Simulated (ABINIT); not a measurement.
## CdS (Hawleyite): making up for missing bands

Wanted: gap and time of CdS (Hawleyite) with truncated and completed band sums.

Program: ABINIT 10.8.3. Level of theory: PBE and many-body steps on it, plane waves. Results are calculated unless marked as measured.

### Step 1. Starting point

It takes space group F-43m (No. 216, cubic). Conventional cell: a = 5.833 Å, b = 5.833 Å, c = 5.833 Å, α = 90.00°, β = 90.00°, γ = 90.00°. Cd has 4 S at 2.53 Å nearest. Nearest to S lie 4 Cd at 2.53 Å. Farther neighbours and most contacts between anions are not listed.

The cell and positions come from the Crystallography Open Database and are kept as given unless a step says otherwise.

### Step 2. Empty states on the mesh, 4×4×4 mesh, 177 bands

This step: ABINIT 10.8.3; DFT, PBE, plane waves, norm-conserving pseudopotentials.

The sums over transitions need many empty states on a uniform mesh; this step solves for them.

The input, run.abi:

```
acell 3*1.0 Angstrom
rprim 
  -0.000000000000 2.916500000000 2.916500000000
  2.916500000000 -0.000000000000 2.916500000000
  2.916500000000 2.916500000000 -0.000000000000
ntypat 2
znucl 48 16
natom 2
typat 1 2
xred 
  0.000000000000 0.000000000000 0.000000000000
  0.250000000000 0.250000000000 0.250000000000
pp_dirpath "pseudos"
pseudos "Cd.upf, S.upf"
ecut 47
ngkpt 4 4 4
nshiftk 1
shiftk 0 0 0
kptopt 1
chksymbreak 0
iscf -2
irdden 1
istwfk *1
nband 177
nbdbuf 16
tolwfr 1e-09
nstep 60
prtvol 0
indata_prefix "in"
outdata_prefix "out"
tmpdata_prefix "tmp"
```

Command:

```
OMP_NUM_THREADS=1 mpirun -n 4 abinit run.abi > log
```

Numbers of over 12 decimals in the logs are rounded to 6 here.

The program printed:

```text
.Version 10.8.3 of ABINIT. v10.8.2 released Aug 2026.

 Symmetries : space group F-4 3 m (#216); Bravais cF (face-center cubic)
[... echo of the input left out ...]
== DATASET  1 ==================================================================
-   mpi_nproc: 4, omp_nthreads: 1 (-1 if OMP is not activated)

--- !DatasetInfo
iteration_state: {dtset: 1, }
dimensions: {natom: 2, nkpt: 8, mband: 177, nsppol: 1, nspinor: 1, nspden: 1, mpw: 5180, }
cutoff_energies: {ecut:  47.0, pawecutdg:  -1.0, }
[...]
4.20042    4.23201    4.24849    4.24849    4.24849    4.28148    4.28148    4.28148
   4.40084    4.40084    4.40087    4.43638    4.43656    4.46400    4.48245    4.48378
   4.49271
 prteigrs : prtvol=0 or 1, do not print more k-points.

== END DATASET(S) ==============================================================
================================================================================

 -outvars: echo values of variables after computation  --------
            nband         177
             nkpt           8
          spgroup         216
 [... the other variables as echoed above ...]

 Calculation completed.
```

The job ended after 77 s (4 MPI ranks of Arm Neoverse V2, shared host; peak memory 0.43 GiB).

Numbers from this step:

* gap: 1.145 eV
* k of the valence top: 0, 0, 0
* k of the conduction bottom: 0, 0, 0
* least direct gap: 1.145 eV
* k points computed: 8
* lowest point of the top converged band, above the valence top: 109.9332 eV

On this mesh the gap is 1.145 eV.

The density comes from a self-consistent run that is not shown.

### Step 3. Screening, 4×4×4 mesh, 161 bands, screening to 190.5 eV

The RPA dielectric matrix is built and inverted for each q.

This step: RPA screening on PBE, plane waves, norm-conserving pseudopotentials.

run.abi: that of step 2 with these lines changed.

```diff
@@ -20,10 +20,11 @@
 chksymbreak 0
-iscf -2
-irdden 1
 istwfk *1
-nband 177
-nbdbuf 16
-tolwfr 1e-09
-nstep 60
-prtvol 0
+occopt 1
+irdwfk 1
+optdriver 3
+nband 161
+ecuteps 7
+inclvkb 2
+awtr 1
+symchi 1
 indata_prefix "in"
```

The program printed:

```text
.Version 10.8.3 of ABINIT. v10.8.2 released Aug 2026.

 Symmetries : space group F-4 3 m (#216); Bravais cF (face-center cubic)
[... echo of the input left out ...]
== DATASET  1 ==================================================================
-   mpi_nproc: 4, omp_nthreads: 1 (-1 if OMP is not activated)

--- !DatasetInfo
iteration_state: {dtset: 1, }
dimensions: {natom: 2, nkpt: 8, mband: 161, nsppol: 1, nspinor: 1, nspden: 1, mpw: 5180, }
cutoff_energies: {ecut:  47.0, pawecutdg:  -1.0, }
electrons: {nelect:   2.60000000E+01, charge:   0.00000000E+00, occopt:   1.00000000E+00, tsmear:   1.00000000E-02, }

 SCREENING: Calculation of the susceptibility and dielectric matrices

 Based on a program developped by R.W. Godby, V. Olevano, G. Onida, and L. Reining.
 Incorporated in ABINIT by V. Olevano, G.-M. Rignanese, and M. Torrent.
.Using double precision arithmetic ; gwpc =  8

[... cell and pseudopotentials left out ...]
--------------------------------------------------------------------------------

 ==== K-mesh for the wavefunctions ====
 Number of points in the irreducible wedge :     8
[... list of points left out ...]
 Together with 24 symmetry operations and time-reversal symmetry
 yields    64 points in the full Brillouin Zone.

 ==== Q-mesh for the screening function ====
 Number of points in the irreducible wedge :     8
[... list of points left out ...]
 Together with 24 symmetry operations and time-reversal symmetry
 yields    64 points in the full Brillouin Zone.

 setmesh: FFT mesh size selected  =    36x   36x   36
          total number of points  =        46656

 vcoul_init : cutoff-mode = AUXILIARY_FUNCTION
 q-points for optical limit:   1
     1)      0.000010    0.000020    0.000030

- screening: taking advantage of time-reversal symmetry
- Maximum band index for partially occupied states nbvw = 13
- Remaining bands to be divided among processors   nbcw = 148
- Number of bands treated by each node ~37

 Number of electrons calculated from density =   26.0000; Expected =   26.0000
 average of density, n =  0.077653
 r_s =    1.4541
 omega_plasma =   26.8804 [eV]

 calculating chi0 at frequencies [eV] :
  1    0.000000E+00    0.000000E+00
  2    0.000000E+00    2.688042E+01

--------------------------------------------------------------------------------
  q-point number  1        q = ( 0.000000, 0.000000, 0.000000) [r.l.u.]
--------------------------------------------------------------------------------
[... chi0 elements left out ...]
 For q-point:  0.000010 0.000020 0.000030
  dielectric constant =  11.0699
  dielectric constant without local fields =  11.7800

  Average fulfillment of the sum rule on Im[epsilon] for q-point    1 :     74.73  [%]
[... wings left out ...]
  q-point number  2        q = ( 0.250000, 0.000000, 0.000000) [r.l.u.]
--------------------------------------------------------------------------------
[... chi0 elements left out ...]
  Average fulfillment of the sum rule on Im[epsilon] for q-point    2 :     84.05  [%]

 [... 6 further q-points ...]
```

Wall time 85 s (4 MPI ranks); peak memory 1.7 GiB.

This step gave:

```
ε∞ with local fields, on this mesh, along the program's q direction : 11.07
the same without local fields                                       : 11.78
plasma frequency                                                    : 26.88 eV
plane waves in the screening matrix                                 : 307
```

Local fields lower ε∞ by 6 %. On a Γ-centred mesh this coarse the value itself is usually too large, while a short band sum pulls it down.

### Step 4. 161 bands

The self-energy is evaluated for the states that the input lists, and the levels follow from it, in one-shot runs by the linearised quasiparticle equation.

This step: G0W0 on PBE, plane waves, norm-conserving pseudopotentials.

run.abi: that of step 3 with these lines changed.

```diff
@@ -23,8 +23,15 @@
 irdwfk 1
-optdriver 3
+optdriver 4
 nband 161
+gwcalctyp 0
+ecutsigx 47
+symsigma 1
+nkptgw 1
+kptgw 
+  0.0000000000 0.0000000000 0.0000000000
+bdgw 
+  11 17
 ecuteps 7
-inclvkb 2
-awtr 1
-symchi 1
+irdscr 1
+ppmodel 1
 indata_prefix "in"
```

The program printed:

```text
.Version 10.8.3 of ABINIT. v10.8.2 released Aug 2026.

 Symmetries : space group F-4 3 m (#216); Bravais cF (face-center cubic)
[... echo of the input left out ...]
== DATASET  1 ==================================================================
-   mpi_nproc: 4, omp_nthreads: 1 (-1 if OMP is not activated)

--- !DatasetInfo
iteration_state: {dtset: 1, }
dimensions: {natom: 2, nkpt: 8, mband: 161, nsppol: 1, nspinor: 1, nspden: 1, mpw: 5180, }
cutoff_energies: {ecut:  47.0, pawecutdg:  -1.0, }
electrons: {nelect:   2.60000000E+01, charge:   0.00000000E+00, occopt:   1.00000000E+00, tsmear:   1.00000000E-02, }

 SIGMA: Calculation of the GW corrections

 Based on a program developped by R.W. Godby, V. Olevano, G. Onida, and L. Reining.
 Incorporated in ABINIT by V. Olevano, G.-M. Rignanese, and M. Torrent.
.Using double precision arithmetic ; gwpc =  8

[... cell and pseudopotentials left out ...]
--------------------------------------------------------------------------------

 ==== K-mesh for the wavefunctions ====
 Number of points in the irreducible wedge :     8
[... list of points left out ...]
 Together with 24 symmetry operations and time-reversal symmetry
 yields    64 points in the full Brillouin Zone.

 ==== Q-mesh for screening function ====
 Number of points in the irreducible wedge :     8
[... list of points left out ...]
 Together with 24 symmetry operations and time-reversal symmetry
 yields    64 points in the full Brillouin Zone.

 vcoul_init : cutoff-mode = AUXILIARY_FUNCTION
 q-points for optical limit:   1
     1)      0.000010    0.000020    0.000030
 setmesh: FFT mesh size selected  =    50x   50x   50
          total number of points  =       125000

 Number of electrons calculated from density =   26.0000; Expected =   26.0000
 average of density, n =  0.077653
 r_s =    1.4541
 omega_plasma =   26.8804 [eV]

 === KS Band Gaps ===
  >>>> For spin  1
   Minimum direct gap =   1.1447 [eV], located at k-point      :   0.0000  0.0000  0.0000
   Fundamental gap    =   1.1447 [eV], Top of valence bands at :   0.0000  0.0000  0.0000
                                       Bottom of conduction at :   0.0000  0.0000  0.0000
 SIGMA fundamental parameters:
 PLASMON POLE MODEL  1
 number of plane-waves for SigmaX                 5065
 number of plane-waves for SigmaC and W            307
 number of plane-waves for wavefunctions          5065
 number of bands                                   161
 number of independent spin polarizations            1
 number of spinorial components                      1
 number of k-points in IBZ                           8
 number of q-points in IBZ                           8
 number of symmetry operations                      24
 number of k-points in BZ                           64
 number of q-points in BZ                           64
 number of frequencies for dSigma/dE                 9
 frequency step for dSigma/dE [eV]                0.25
 number of omega for Sigma on real axis              0
 max omega for Sigma on real axis  [eV]           0.00
 zcut for avoiding poles [eV]                     0.10

 EPSILON^-1 parameters (SCR file):
 dimension of the eps^-1 matrix on file            307
 dimension of the eps^-1 matrix used               307
 number of plane-waves for wavefunctions          5065
 number of bands                                   161
 number of q-points in IBZ                           8
 number of frequencies                               2
 number of real frequencies                          1
 number of imag frequencies                          1

 matrix elements of self-energy operator (all in [eV])

 Perturbative Calculation

--- !SelfEnergy_ee
iteration_state: {dtset: 1, }
kpoint     : [   0.000,    0.000,    0.000, ]
spin       : 1
KS_gap     :    1.145
QP_gap     :    2.109
Delta_QP_KS:    0.964
data: !SigmaeeData |
     Band     E0 <VxcDFT>   SigX SigC(E0)      Z dSigC/dE  Sig(E)    E-E0       E
       11   4.366 -15.389 -18.420   1.949   0.781  -0.281 -16.234  -0.844   3.522
       12   4.366 -15.389 -18.420   1.949   0.781  -0.281 -16.234  -0.844   3.522
       13   4.366 -15.389 -18.420   1.949   0.781  -0.281 -16.234  -0.844   3.522
       14   5.511 -10.636  -6.668  -3.820   0.812  -0.231 -10.516   0.120   5.631
       15  10.897 -10.642  -5.801  -4.386   0.810  -0.234 -10.273   0.369  11.266
       16  10.897 -10.642  -5.801  -4.386   0.810  -0.234 -10.273   0.369  11.266
       17  10.897 -10.642  -5.801  -4.386   0.810  -0.234 -10.273   0.369  11.266

== END DATASET(S) ==============================================================
================================================================================

 -outvars: echo values of variables after computation  --------
           etotal      0.0000000000E+00
            nband         161
             nkpt           8
          spgroup         216
 [... the other variables as echoed above ...]

 Calculation completed.
```

Run time: 12 s. Hardware: 4 MPI ranks; peak memory 1.4 GiB; 47 s of CPU time.

This step gave:

| Property | Result |
| --- | --- |
| G0W0 gap on the points computed | 2.109 eV |
| starting gap on the mesh | 1.145 eV |
| k of the valence top | 0, 0, 0 |
| k of the conduction bottom | 0, 0, 0 |
| Z at the valence top | 0.781 |
| Z at the conduction bottom | 0.812 |
| least direct G0W0 gap on the computed points | 2.109 eV |

The gap on the mesh goes from 1.14 eV to 2.11 eV, a correction of +0.96 eV.

### Step 5. Screening, 4×4×4 mesh, 26 bands, screening to 190.5 eV

This step: RPA screening on PBE, plane waves, norm-conserving pseudopotentials.

run.abi: that of step 4 with these lines changed.

```diff
@@ -23,15 +23,8 @@
 irdwfk 1
-optdriver 4
-nband 161
-gwcalctyp 0
-ecutsigx 47
-symsigma 1
-nkptgw 1
-kptgw 
-  0.0000000000 0.0000000000 0.0000000000
-bdgw 
-  11 17
+optdriver 3
+nband 26
 ecuteps 7
-irdscr 1
-ppmodel 1
+inclvkb 2
+awtr 1
+symchi 1
 indata_prefix "in"
```

The program printed:

```text
.Version 10.8.3 of ABINIT. v10.8.2 released Aug 2026.

 Symmetries : space group F-4 3 m (#216); Bravais cF (face-center cubic)
[... echo of the input left out ...]
== DATASET  1 ==================================================================
-   mpi_nproc: 4, omp_nthreads: 1 (-1 if OMP is not activated)

--- !DatasetInfo
iteration_state: {dtset: 1, }
dimensions: {natom: 2, nkpt: 8, mband: 26, nsppol: 1, nspinor: 1, nspden: 1, mpw: 5180, }
cutoff_energies: {ecut:  47.0, pawecutdg:  -1.0, }
electrons: {nelect:   2.60000000E+01, charge:   0.00000000E+00, occopt:   1.00000000E+00, tsmear:   1.00000000E-02, }

 SCREENING: Calculation of the susceptibility and dielectric matrices

 Based on a program developped by R.W. Godby, V. Olevano, G. Onida, and L. Reining.
 Incorporated in ABINIT by V. Olevano, G.-M. Rignanese, and M. Torrent.
.Using double precision arithmetic ; gwpc =  8

[... cell and pseudopotentials left out ...]
--------------------------------------------------------------------------------

 ==== K-mesh for the wavefunctions ====
 Number of points in the irreducible wedge :     8
[... list of points left out ...]
 Together with 24 symmetry operations and time-reversal symmetry
 yields    64 points in the full Brillouin Zone.

 ==== Q-mesh for the screening function ====
 Number of points in the irreducible wedge :     8
[... list of points left out ...]
 Together with 24 symmetry operations and time-reversal symmetry
 yields    64 points in the full Brillouin Zone.

 setmesh: FFT mesh size selected  =    36x   36x   36
          total number of points  =        46656

 vcoul_init : cutoff-mode = AUXILIARY_FUNCTION
 q-points for optical limit:   1
     1)      0.000010    0.000020    0.000030

- screening: taking advantage of time-reversal symmetry
- Maximum band index for partially occupied states nbvw = 13
- Remaining bands to be divided among processors   nbcw = 13
- Number of bands treated by each node ~3

 Number of electrons calculated from density =   26.0000; Expected =   26.0000
 average of density, n =  0.077653
 r_s =    1.4541
 omega_plasma =   26.8804 [eV]

 calculating chi0 at frequencies [eV] :
  1    0.000000E+00    0.000000E+00
  2    0.000000E+00    2.688042E+01

--------------------------------------------------------------------------------
  q-point number  1        q = ( 0.000000, 0.000000, 0.000000) [r.l.u.]
--------------------------------------------------------------------------------
[... chi0 elements left out ...]
 For q-point:  0.000010 0.000020 0.000030
  dielectric constant =  10.8756
  dielectric constant without local fields =  11.6237

  Average fulfillment of the sum rule on Im[epsilon] for q-point    1 :     15.85  [%]
[... wings left out ...]
  q-point number  2        q = ( 0.250000, 0.000000, 0.000000) [r.l.u.]
--------------------------------------------------------------------------------
[... chi0 elements left out ...]
  Average fulfillment of the sum rule on Im[epsilon] for q-point    2 :     31.35  [%]

 [... 6 further q-points ...]
```

Elapsed: 11 s, on 4 MPI ranks; peak memory 0.82 GiB.

This step gave:

```yaml
eps_infinity_with_local_fields_on_this_mesh_along_the_program_s_q_direction: 10.88
the_same_without_local_fields: 11.62
plasma_frequency: 26.88 eV
plane_waves_in_the_screening_matrix: 307
```

(Part 1 of 2 ends here.)

[Paths, hosts, dates, memory and timing lines, banners, echoed tables and standing remarks are left out of the program output.]

[Logs are printed without paths, hosts, clocks, repeated set-up lines and the standing remarks that a program may print on its own settings, such as how far it seeks lower states.]

[Runs of the session that timed out or met a known fault of the program may be left out.]

[Hosts, paths, dates, database ids (printed as entryN), source tags and the programs' standing remarks are cut or masked in the printed files.]

[G0W0 gaps are taken among the corrected bands and points alone; a level outside them can change the order at an edge.]

[Where the unnamed code stands beside ABINIT at settings called matched, ABINIT's density can come from a denser mesh and the files from another edition; pairs whose starting gaps differed by over 0.03 eV were left out, so agreement reads better than it is.]
